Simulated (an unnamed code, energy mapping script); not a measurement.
# EuAg4Sb2: J from the energies of magnetic orders

Wanted: the magnetic order of EuAg4Sb2, its couplings and an estimate of its ordering temperature, by LDA+25 % on-site EXX.

Program: the unnamed code. Level of theory: LDA with 25 % exact exchange on Eu f, ortho-atomic projectors; plane waves, collinear spin, no spin–orbit coupling. Results are calculated unless marked as measured.

## (1) Starting point

Symmetry: R-3m, No. 166, trigonal system. The conventional cell has a = 4.724 Å, b = 4.724 Å, c = 24.689 Å, α = 90.00°, β = 90.00°, γ = 120.00°. Nearest to Eu lie 6 Sb at 3.32 Å and 8 Ag at 3.50 to 3.69 Å. Nearest to Ag lie 4 Sb at 2.82 to 3.16 Å and 9 Ag at 2.91 to 3.53 Å and 1 Eu at 3.50 Å. Nearest to Ag lie 3 Sb at 2.79 Å and 7 Ag at 2.91 to 3.53 Å and 3 Eu at 3.69 Å. Nearest to Sb lie 7 Ag at 2.79 to 3.16 Å and 3 Eu at 3.32 Å. Farther neighbours are not listed.

Exact exchange inside the open shell alone is meant to stand in for a hybrid functional at about the cost of a +U run; the other states stay uncorrected.

## (2) Run 1 (parallel; cell A, 14 atoms)

The parallel order is the zero of energy for this cell and mesh.

input.yaml reads:

```yaml
crystal:
  lattice:
    - [-4.7239, 0.0, 0.0]
    - [0.0, 8.18203481, 0.0]
    - [2.36195, -1.363672468, -8.229666667]
  atoms:
    - { symbol: Eu, position: [0.0, 0.0, 0.0], spin: 7.0 }
    - { symbol: Eu, position: [0.5, 0.5, 0.0], spin: 7.0 }
    - { symbol: Ag, position: [0.78706, 0.92902, 0.57412] }
    - { symbol: Ag, position: [0.28706, 0.42902, 0.57412] }
    - { symbol: Ag, position: [0.71294, 0.57098, 0.42588] }
    - { symbol: Ag, position: [0.21294, 0.07098, 0.42588] }
    - { symbol: Ag, position: [0.348835, 0.782945, 0.69767] }
    - { symbol: Ag, position: [0.848835, 0.282945, 0.69767] }
    - { symbol: Ag, position: [0.151165, 0.717055, 0.30233] }
    - { symbol: Ag, position: [0.651165, 0.217055, 0.30233] }
    - { symbol: Sb, position: [0.61549, 0.87183, 0.23098] }
    - { symbol: Sb, position: [0.11549, 0.37183, 0.23098] }
    - { symbol: Sb, position: [0.88451, 0.62817, 0.76902] }
    - { symbol: Sb, position: [0.38451, 0.12817, 0.76902] }
magnetization:
  spin_polarized: true
kpoints:
  mp_grid: { grid: [7, 4, 7] }
hamiltonian:
  xc: lda
  hubbard:
    sites: [{ species: Eu, l: f, exx: { coeff: 0.25 } }]
    projectors: ortho-atomic
scf:
  occupations: { method: fermi_dirac, width: 0.1 }
output:
  eigenvalues: true
```

The run is started by

```
dft run input.yaml --threads 8 --pin off --max-ram 14336MiB --backend cpu --events-out ev --progress --plain --runs-dir out
```

Numbers of over 12 decimals in the logs are rounded to 6 here.

Log:

```text
Engine: dft, aarch64-unknown-linux-gnu
Pseudopotentials: kind: paw
Pseudopotential: Eu, paw, valence charge 17, recommended cutoff 420 eV (normal), Eu.paw
Pseudopotential: Ag, paw, valence charge 19, recommended cutoff 420 eV (normal), Ag.paw
Pseudopotential: Sb, paw, valence charge 15, recommended cutoff 420 eV (normal), Sb.paw
Functional definition: SPW92
  exchange = slater_x
  correlation = pw_c
Crystal: 14 atoms, lattice volume = 318.086 Å³
Basis set: ecut = 420 eV, 6219 PW (Γ)
Bands: 156, of which v1, the nominal top of the filled ones, is band 123 counted from 1 (122 counted from 0)
Symmetry: 8 space group operations
Space group: R-3m (ITA 166), of the structure as read, at distance tolerance 6.8e-5 Å
Magnetic group: BNS 166.97 (UNI 1327), of the structure as read, at distance tolerance 6.8e-5 Å
k-points: 60 of 196
Non-local potential: Eu, projectors of the file, l = 0: 3, l = 1: 2, l = 2: 2, l = 3: 3
Non-local potential: Ag, projectors of the file, l = 0: 3, l = 1: 2, l = 2: 2, l = 3: 1
Non-local potential: Sb, projectors of the file, l = 0: 2, l = 1: 2, l = 2: 2, l = 3: 2
PAW form: soft (Blöchl's): semilocal exchange-correlation on the pseudo side does not see the compensation charge
PAW frozen core: Eu, regenerated for the run's functional, and the local potential with it (the file was generated under x = pbe(κ = 0.804, μ = 0.219515), c = pbe(β = 0.066725))
PAW frozen core: Ag, regenerated for the run's functional, and the local potential with it (the file was generated under x = pbe(κ = 0.804, μ = 0.219515), c = pbe(β = 0.066725))
PAW frozen core: Sb, regenerated for the run's functional, and the local potential with it (the file was generated under x = pbe(κ = 0.804, μ = 0.219515), c = pbe(β = 0.066725))
PAW one-centre angular grid: Eu, 590 points (default); XC on 64 Gauss nodes
PAW one-centre angular grid: Ag, 590 points (default); XC on 64 Gauss nodes
PAW one-centre angular grid: Sb, 590 points (default); XC on 64 Gauss nodes
Initial density: superposition of atomic densities (chi_scale 0.1, normalization cell)
Starting moments: Σ|m| = 14 μB on 2 of 14 sites
Initial wavefunctions: pseudopotential atomic-orbital guess
Functional: x = slater, c = lda
SCF iter   1: F=—  HF=-102126.068073 eV  |F-HF|=—  |Δ(HF+E_count)|=         —  Δρ=1.69e-1 (↑1.69e-1 ↓8.64e-2)  dr2=7.28e1  dr2_m=4.17e1  M=13.251 μB ∫|m|=13.734 μB  β_m=1.00  ethr=3.10e-3  ⟨swp⟩=6.0  Hψ=66365  notcnv=0  defer=5
preconditioner: auto → Kerker (q_TF=auto, 2.614 Å⁻¹)  [metal: Δε(μ)=0.001 eV  Ē_g=8.019 eV  σ=0.100 eV  W_gap=0.00  n_scr=92 (ndim 8)  ℏωp=24.5 eV  f_vac=0.000  D(μ)=14.63/eV (n_scr^D=122)]
spin=Collinear: Kerker preconditioning applied to the charge; magnetization (m = ρ↑ − ρ↓) channel mixes plain (no charge-response kernel on spin).
SCF iter   2: F=—  HF=-102116.061197 eV  |F-HF|=—  |Δ(HF+E_count)|=    1.00e1  Δρ=5.14e-2 (↑2.37e-2 ↓5.14e-2)  dr2=7.36e0  dr2_m=3.33e0  M=13.461 μB ∫|m|=13.820 μB  β_m=1.00  ethr=3.10e-3  ⟨swp⟩=4.3  Hψ=38317  notcnv=0  defer=1473
SCF iter   3: F=—  HF=-102114.574825 eV  |F-HF|=—  |Δ(HF+E_count)|=    1.49e0  Δρ=3.15e-2 (↑3.15e-2 ↓1.55e-2)  dr2=5.07e0  dr2_m=1.28e0  M=14.121 μB ∫|m|=14.558 μB  β_m=1.00  ethr=2.99e-3  ⟨swp⟩=3.1  Hψ=37555  notcnv=0  defer=2021
SCF iter   4: F=—  HF=-102116.804110 eV  |F-HF|=—  |Δ(HF+E_count)|=    2.23e0  Δρ=1.23e-2 (↑1.23e-2 ↓5.72e-3)  dr2=1.68e0  dr2_m=7.06e-2  M=14.071 μB ∫|m|=14.454 μB  β_m=1.00  ethr=2.06e-3  ⟨swp⟩=3.1  Hψ=21682  notcnv=0  defer=2069
SCF iter   5: F=—  HF=-102120.569124 eV  |F-HF|=—  |Δ(HF+E_count)|=    3.77e0  Δρ=2.19e-2 (↑2.19e-2 ↓3.68e-3)  dr2=1.36e0  dr2_m=3.84e-1  M=13.587 μB ∫|m|=13.881 μB  β_m=0.30  ethr=6.81e-4  ⟨swp⟩=3.1  Hψ=33356  notcnv=0  defer=2005
SCF iter   6: F=—  HF=-102121.874933 eV  |F-HF|=—  |Δ(HF+E_count)|=    1.31e0  Δρ=5.70e-3 (↑5.70e-3 ↓1.82e-3)  dr2=2.08e-1  dr2_m=1.60e-2  M=14.008 μB ∫|m|=14.334 μB  β_m=1.00  ethr=5.53e-4  ⟨swp⟩=2.7  Hψ=27535  notcnv=0  defer=2000
SCF iter   7: F=—  HF=-102122.505501 eV  |F-HF|=—  |Δ(HF+E_count)|=   6.31e-1  Δρ=2.32e-3 (↑2.32e-3 ↓1.56e-3)  dr2=8.19e-2  dr2_m=1.96e-3  M=13.963 μB ∫|m|=14.282 μB  β_m=1.00  ethr=8.46e-5  ⟨swp⟩=2.4  Hψ=31362  notcnv=0  defer=2004
SCF iter   8: F=—  HF=-102122.778548 eV  |F-HF|=—  |Δ(HF+E_count)|=   2.73e-1  Δρ=3.28e-3 (↑3.28e-3 ↓5.70e-4)  dr2=2.51e-2  dr2_m=9.43e-3  M=13.872 μB ∫|m|=14.181 μB  β_m=0.30  ethr=3.33e-5  ⟨swp⟩=2.4  Hψ=27598  notcnv=0  defer=2006
Mixer restart at iter 8: flushing history
spin-set hold released at iteration 8 (site moments contracting): the magnetisation degrees of freedom join the quasi-Newton model from the next iteration; the mixer history was flushed
SCF iter   9: F=—  HF=-102122.894625 eV  |F-HF|=—  |Δ(HF+E_count)|=   1.16e-1  Δρ=1.94e-3 (↑1.94e-3 ↓6.21e-4)  dr2=2.30e-2  dr2_m=1.89e-3  M=13.951 μB ∫|m|=14.263 μB  β_m=0.65  ethr=1.02e-5  ⟨swp⟩=2.4  Hψ=28421  notcnv=0  defer=2018
SCF iter  10: F=—  HF=-102122.998582 eV  |F-HF|=—  |Δ(HF+E_count)|=   1.04e-1  Δρ=3.03e-3 (↑3.03e-3 ↓5.54e-4)  dr2=1.75e-2  dr2_m=9.22e-3  M=13.883 μB ∫|m|=14.186 μB  β_m=0.67  ethr=9.36e-6  ⟨swp⟩=2.0  Hψ=29051  notcnv=0  defer=2021
SCF iter  11: F=—  HF=-102123.012675 eV  |F-HF|=—  |Δ(HF+E_count)|=   1.41e-2  Δρ=3.94e-4 (↑3.94e-4 ↓2.40e-4)  dr2=3.00e-4  dr2_m=2.82e-4  M=13.919 μB ∫|m|=14.223 μB  β_m=0.84  ethr=7.10e-6  ⟨swp⟩=2.5  Hψ=29382  notcnv=0  defer=2021
SCF iter  12: F=—  HF=-102123.012780 eV  |F-HF|=—  |Δ(HF+E_count)|=   1.05e-4  Δρ=2.22e-4 (↑2.22e-4 ↓4.23e-5)  dr2=1.70e-4  dr2_m=3.00e-5  M=13.915 μB ∫|m|=14.219 μB  β_m=0.92  ethr=1.22e-7  ⟨swp⟩=2.0  Hψ=30306  notcnv=0  defer=2025
SCF iter  13: F=—  HF=-102123.012764 eV  |F-HF|=—  |Δ(HF+E_count)|=   1.62e-5  Δρ=4.35e-5 (↑4.35e-5 ↓2.71e-5)  dr2=1.80e-5  dr2_m=4.77e-7  M=13.917 μB ∫|m|=14.221 μB  β_m=0.84  ethr=6.90e-8  ⟨swp⟩=2.3  Hψ=26266  notcnv=0  defer=2025
SCF iter  14: F=—  HF=-102123.012742 eV  |F-HF|=—  |Δ(HF+E_count)|=   2.13e-5  Δρ=4.93e-5 (↑4.93e-5 ↓7.59e-6)  dr2=1.09e-5  dr2_m=1.93e-6  M=13.918 μB ∫|m|=14.222 μB  β_m=0.92  ethr=7.32e-9  ⟨swp⟩=2.0  Hψ=30740  notcnv=0  defer=2027
SCF iter  15: F=—  HF=-102123.012743 eV  |F-HF|=—  |Δ(HF+E_count)|=   9.74e-7  Δρ=6.18e-5 (↑6.18e-5 ↓6.09e-6)  dr2=1.65e-5  dr2_m=2.71e-6  M=13.919 μB ∫|m|=14.223 μB  β_m=0.80  ethr=4.42e-9  ⟨swp⟩=1.1  Hψ=16695  notcnv=0  defer=2027
SCF iter  16: F=—  HF=-102123.012742 eV  |F-HF|=—  |Δ(HF+E_count)|=   1.69e-6  Δρ=1.33e-5 (↑1.33e-5 ↓1.77e-6)  dr2=9.09e-7  dr2_m=1.25e-7  M=13.918 μB ∫|m|=14.222 μB  β_m=0.57  ethr=4.42e-9  ⟨swp⟩=1.7  Hψ=18129  notcnv=0  defer=2027
SCF iter  17: F=-102123.012741 eV  HF=-102123.012741 eV  |F-HF|=1.17e-8  |Δ(HF+E_count)|=   1.15e-7  Δρ=1.06e-6 (↑1.06e-6 ↓5.41e-7)  dr2=1.30e-8  dr2_m=7.33e-10  M=13.918 μB ∫|m|=14.221 μB  ethr=4.07e-11  ⟨swp⟩=10.4  Hψ=83381  notcnv=0
SCF 1 converged in 17 iterations: F = -102123.012741 eV  dr2 = 1.30e-8
  greatest PAW one-centre occupation: 1.002 electrons in one spin orbital (limit 2), on the Ag atom at site 9 (counted from 0), in its partial waves of l = 0
SCF converged after 17 iterations
Magnetization: 13.9177 μB (129.9588 up, 116.0412 down)
Absolute magnetization: 14.2275 μB (∫|ρ↑−ρ↓|, with the PAW one-centre terms)
Spin contamination: 0.1540 ħ² per cell (⟨S²⟩ above its minimum at these occupations)
Per-site moments (μB) at R_I (Å): [(6.851175, 1.371324), (6.851175, 1.371324), (-0.00202482, 1.164870), (-0.00202482, 1.164870), (-0.00202482, 1.164870), (-0.00202482, 1.164870), (-0.00461176, 1.150808), (-0.00461176, 1.150808), (-0.00461176, 1.150808), (-0.00461176, 1.150808), (-0.017498, 1.150808), (-0.017498, 1.150808), (-0.017498, 1.150808), (-0.017498, 1.150808)]
Free energy (F): -102123.012741 eV
Harris-Foulkes:  -102123.012741 eV  (|F-HF|=1.17e-8)
Internal energy: -102122.889885 eV  (E = F + TS)
E sigma→0 (E₀):  -102122.951313 eV
Entropy (-TS):   -0.122856 eV (-8.775 meV/atom)
Fermi energy:    13.543576 eV
--- Per-component energies (eV) ---
  E_band       = -2888.079117
  E_kinetic    = 5757.836011
  E_local      = -33791.462181  (includes V_loc(G=0)·N_el)
  E_nonlocal   = 3127.837791
  E_hartree    = 15228.106295
  E_xc         = -2371.499656
  E_vxc        = -2670.403956  (∫ρ·V_xc dr)
  E_hubbard    = 20.920982  (on-site DFT+U / exact-exchange correction)
  E_vhub       = -10.599284  (the Hubbard potential's part of the band-sum identity)
  E_paw        = -60256.792628  (= ΣΔE_a)
  E_vpaw       = -5757.511325  (= ΣTr[D̂ρ^β])
  E_aug_tail   = 0.002099  (compensation charges beyond the density's cutoff)
  E_ewald      = -29848.142128
  E_core_change = 10.303531  (= ΣΔE_core)
  E_smearing   = -0.122856  (= −TS)
  E_closure    = 0.000000  (closes the sum)
  Σ components = -102123.012741   (vs F -102123.012741, Δ=0.00e0)
--- On-site exact exchange (per corrected site; eV) ---
  site 0 (l=f): alpha=0.2500 dc=exchange radial=all-electron (raw norm 1.0000)  F^k = [27.9791, 12.9884, 8.0906, 5.8044]  J_bar=1.0479  alpha(F0-J_bar)=6.7328
           E_x^HF=-115.482114  E_dc=-157.324079  alpha(E_x^HF-E_dc)=10.460491
  site 1 (l=f): alpha=0.2500 dc=exchange radial=all-electron (raw norm 1.0000)  F^k = [27.9791, 12.9884, 8.0906, 5.8044]  J_bar=1.0479  alpha(F0-J_bar)=6.7328
           E_x^HF=-115.482114  E_dc=-157.324079  alpha(E_x^HF-E_dc)=10.460491
--- Band table (eV; the first three rows and the last of 120) ---
  k-point 0 ↑: bands = [... 119 lower, 12.8635, 12.8643, 12.8903, 12.8930, 12.9426, 12.9533, 12.9972, 13.2358, ... 29 higher]
  k-point 1 ↑: bands = [... 119 lower, 12.8763, 12.8772, 12.8886, 12.8930, 12.9408, 12.9525, 12.9971, 13.1860, ... 29 higher]
  k-point 2 ↑: bands = [... 119 lower, 12.8842, 12.8930, 12.8979, 12.8987, 12.9330, 12.9488, 12.9966, 13.0860, ... 29 higher]
  k-point 59 ↓: bands = [... 119 lower, 14.7775, 14.8938, 15.1436, 16.4219, 16.7014, 16.7863, 16.9590, 17.1335, ... 29 higher]
Occupation matrices written to <dir>
```

It took 76 s on 8 threads of Arm Neoverse V2, shared host; peak memory 5.4 GiB.

Spin moment in the sphere by atom:

```csv
atom,spin moment in the sphere (μB)
Eu1,6.85
Eu2,6.85
Ag3,0.00
Ag4,0.00
Ag5,0.00
Ag6,0.00
Ag7,0.00
Ag8,0.00
Ag9,0.00
Ag10,0.00
Sb11,-0.02
Sb12,-0.02
Sb13,-0.02
Sb14,-0.02
```

The run ends ferromagnetic.

## (3) Compensated +− start in cell A (14 atoms)

This order reverses 4 of the 6 neighbours at 4.72 Å, counted for an average magnetic atom.

Changes to input.yaml since step 2:

```diff
@@ -7,3 +7,3 @@
     - { symbol: Eu, position: [0.0, 0.0, 0.0], spin: 7.0 }
-    - { symbol: Eu, position: [0.5, 0.5, 0.0], spin: 7.0 }
+    - { symbol: Eu, position: [0.5, 0.5, 0.0], spin: -7.0 }
     - { symbol: Ag, position: [0.78706, 0.92902, 0.57412] }
```

Log:

```text
[...]
Crystal: 14 atoms, lattice volume = 318.086 Å³
Basis set: ecut = 420 eV, 6219 PW (Γ)
Bands: 156, of which v1, the nominal top of the filled ones, is band 123 counted from 1 (122 counted from 0)
Symmetry: 4 space group operations
[...]
k-points: 60 of 196
[...]
Starting moments: Σ|m| = 14 μB on 2 of 14 sites
Starting magnetic order: antiferromagnet; a translation exchanges its spin sublattices: spin-degenerate at every k-point
[...]
SCF iter   1: F=—  HF=-102126.124695 eV  |F-HF|=—  |Δ(HF+E_count)|=         —  Δρ=1.35e-1 (↑1.35e-1 ↓1.35e-1)  dr2=7.15e1  dr2_m=4.24e1  M=0.000 μB ∫|m|=13.757 μB  β_m=1.00  ethr=3.10e-3  ⟨swp⟩=6.0  Hψ=66618  notcnv=0  defer=6
[...]
SCF iter  19: F=-102123.006329 eV  HF=-102123.006329 eV  |F-HF|=2.18e-10  |Δ(HF+E_count)|=   3.45e-9  Δρ=2.56e-7 (↑2.01e-7 ↓2.56e-7)  dr2=7.75e-10  dr2_m=3.82e-11  M=-0.000 μB ∫|m|=14.141 μB  ethr=6.16e-12  ⟨swp⟩=2.0  Hψ=44987  notcnv=0
SCF 1 converged in 19 iterations: F = -102123.006329 eV  dr2 = 7.75e-10
[...]
SCF converged after 19 iterations
an eigenvalue changed by more than its tolerance at an iteration that met the thresholds in force, so the SCF went on 1 time: the last check found none over its tolerance
Magnetization: -0.0000 μB (123.0000 up, 123.0000 down)
Absolute magnetization: 14.1477 μB (∫|ρ↑−ρ↓|, with the PAW one-centre terms)
[...]
Per-site moments (μB) at R_I (Å): [(6.850020, 1.371324), (-6.850022, 1.371324), (-0.000139146, 1.164870), (0.000139144, 1.164870), (0.000139144, 1.164870), (-0.000139146, 1.164870), (0.0008106, 1.150808), (-0.000810586, 1.150808), (-0.000810586, 1.150808), (0.0008106, 1.150808), (-0.00564725, 1.150808), (0.00564722, 1.150808), (0.00564722, 1.150808), (-0.00564725, 1.150808)]
Free energy (F): -102123.006329 eV
[...]
Internal energy: -102122.878740 eV  (E = F + TS)
E sigma→0 (E₀):  -102122.942534 eV
Entropy (-TS):   -0.127589 eV (-9.113 meV/atom)
Fermi energy:    13.544173 eV
[...]
--- On-site exact exchange (per corrected site; eV) ---
[...]
E_x^HF=-115.496214  E_dc=-157.335002  alpha(E_x^HF-E_dc)=10.459697
[...]
E_x^HF=-115.496265  E_dc=-157.335048  alpha(E_x^HF-E_dc)=10.459696
--- Band table (eV; the first three rows and the last of 120) ---
  k-point 0 ↑: bands = [... 119 lower, 13.1292, 13.2478, 13.4814, 14.1525, 14.1645, 14.2770, 14.5667, 14.8422, ... 29 higher]
  k-point 1 ↑: bands = [... 119 lower, 13.0900, 13.1287, 13.5685, 14.1105, 14.1447, 14.1551, 14.4365, 14.8609, ... 29 higher]
  k-point 2 ↑: bands = [... 119 lower, 13.0194, 13.0209, 13.6484, 13.6825, 14.0954, 14.1035, 14.3903, 14.6631, ... 29 higher]
  k-point 59 ↓: bands = [... 119 lower, 12.9383, 12.9470, 13.0253, 13.0850, 13.8593, 14.3166, 14.5999, 14.7997, ... 29 higher]
Occupation matrices written to <dir>
```

Wall time 91 s (8 threads); peak memory 5.7 GiB; 12 min of CPU time.

Spin moment in the sphere by atom:

```csv
atom,spin moment in the sphere (μB)
Eu1,6.85
Eu2,-6.85
Ag3,0.00
Ag4,0.00
Ag5,0.00
Ag6,0.00
Ag7,0.00
Ag8,0.00
Ag9,0.00
Ag10,0.00
Sb11,-0.01
Sb12,0.01
Sb13,0.01
Sb14,-0.01
```

The run ends antiferromagnetic, 4.39 meV a magnetic atom above the parallel order of its cell (energies taken at zero occupation width, not the printed F).

## (4) Mapping onto a Heisenberg model

Each energy difference is a sum of couplings weighted by the pairs that the order reverses. A few near shells are fitted to the differences by least squares. Energies are those extrapolated to zero occupation width, not the free energies F.

The orders that converged (zero: parallel moments in the same cell):

```csv
order,atoms,energy (meV a magnetic atom),moments (μB),moments kept as typed,opposed neighbours at 4.72 Å
parallel,14,0.00,6.85,yes,0
compensated +−,14,4.39,6.85,yes,4
```

The Heisenberg fit (each pair counts twice, positive J is ferromagnetic):

```csv
pair,distance (Å),neighbours,J (meV)
Eu–Eu,4.72,6,0.549
```

Limits of this fit: couplings between layers, chains or clusters are absent from the fit or under 2 % of the largest, so temperatures below mark short-range order; one energy difference fixes this value, which holds the part of every shell that the order reverses.

In mean field these couplings order at 25.5 K.

## (5) Monte Carlo

Mean field ignores fluctuations and overstates the ordering temperature, so the model is also sampled. The heat capacity peaks where order sets in.

Classical unit spins with these couplings on 10×10×10 copies of a cell that holds the lowest order (1000 spins), heat-bath sweeps, cooled from random directions, 1446 sweeps to settle and 4340 measured at each temperature, averaged over 8 runs.

```csv
T (K),heat capacity (k_B a spin)
3.06,1.03
5.23,1.06
8.48,1.18
10.7,1.27
12.8,1.48
15.0,1.66
16.1,1.69
18.2,1.27
20.4,0.96
22.6,0.70
25.8,0.48
28.0,0.38
```

The smoothed heat capacity has a broad peak at 15.4 K. Uncoupled layers or chains point independently, so no order parameter of the whole is shown.

## (6) Against another level

The first set of orders, under PBE+U (6 eV), took 18 min of CPU time summed over its finished orders (seed run apart), these 22 min.

```csv
quantity,this set,first set
"J at 4.72 Å, meV",0.549,0.137
"ordering temperature, mean field, K",25.5,6.35
"heat-capacity peak, Monte Carlo, K",15.4,3.8
```

The coupling that led in the first set goes from 0.137 to 0.549 meV.

## (7) What came out

```json
{
  "lowest order tried": "parallel",
  "largest fitted value, Eu–Eu at 4.72 Å": "0.549 meV",
  "ordering temperature, mean field": "25.5 K",
  "heat-capacity peak, Monte Carlo": "15.4 K"
}
```

Of the orders tried, EuAg4Sb2 prefers parallel moments under LDA+25 % on-site EXX. How the layers stack magnetically is not fixed by these couplings. Orders that were not tried, spirals among them, may lie lower. The one fitted coupling is the Eu–Eu pair at 4.72 Å, ferromagnetic at 0.55 meV. The orders also reverse pairs at 8.18 and 8.67 Å, which are not fitted, so the fitted values hold their part too. No fitted order reverses the pairs at 9.45 Å, so their coupling is unknown and is set to zero in the model. 1 energy difference fixes 1 coupling with none to spare, so the fit tests nothing. Moments change by under 0.1 % against the parallel run of the same cell, so their size stays put. Every order is gapless on its mesh at this level. In a metal exchange reaches farther, and a short model of fixed moments is less apt. The fitted couplings above 2 % of the largest link the moments within layers only, where isotropic couplings give no order above 0 K. The peak at 15.4 K marks where short-range order sets in on this finite lattice; real ordering needs anisotropy or weaker couplings in the other directions.

[Logs and program files are shortened in this print: banners, set-up blocks, solver, clock and traceback lines can be left out without a mark of their own.]

[Logs are printed without paths, hosts, clocks, repeated set-up lines and the standing remarks that a program may print on its own settings, such as how far it seeks lower states.]

[Hosts, paths, dates, database ids (printed as entryN), source tags and the programs' standing remarks are cut or masked in the printed files.]

[Where a cell is said to come from a database of computed structures, the database is the Materials Project.]
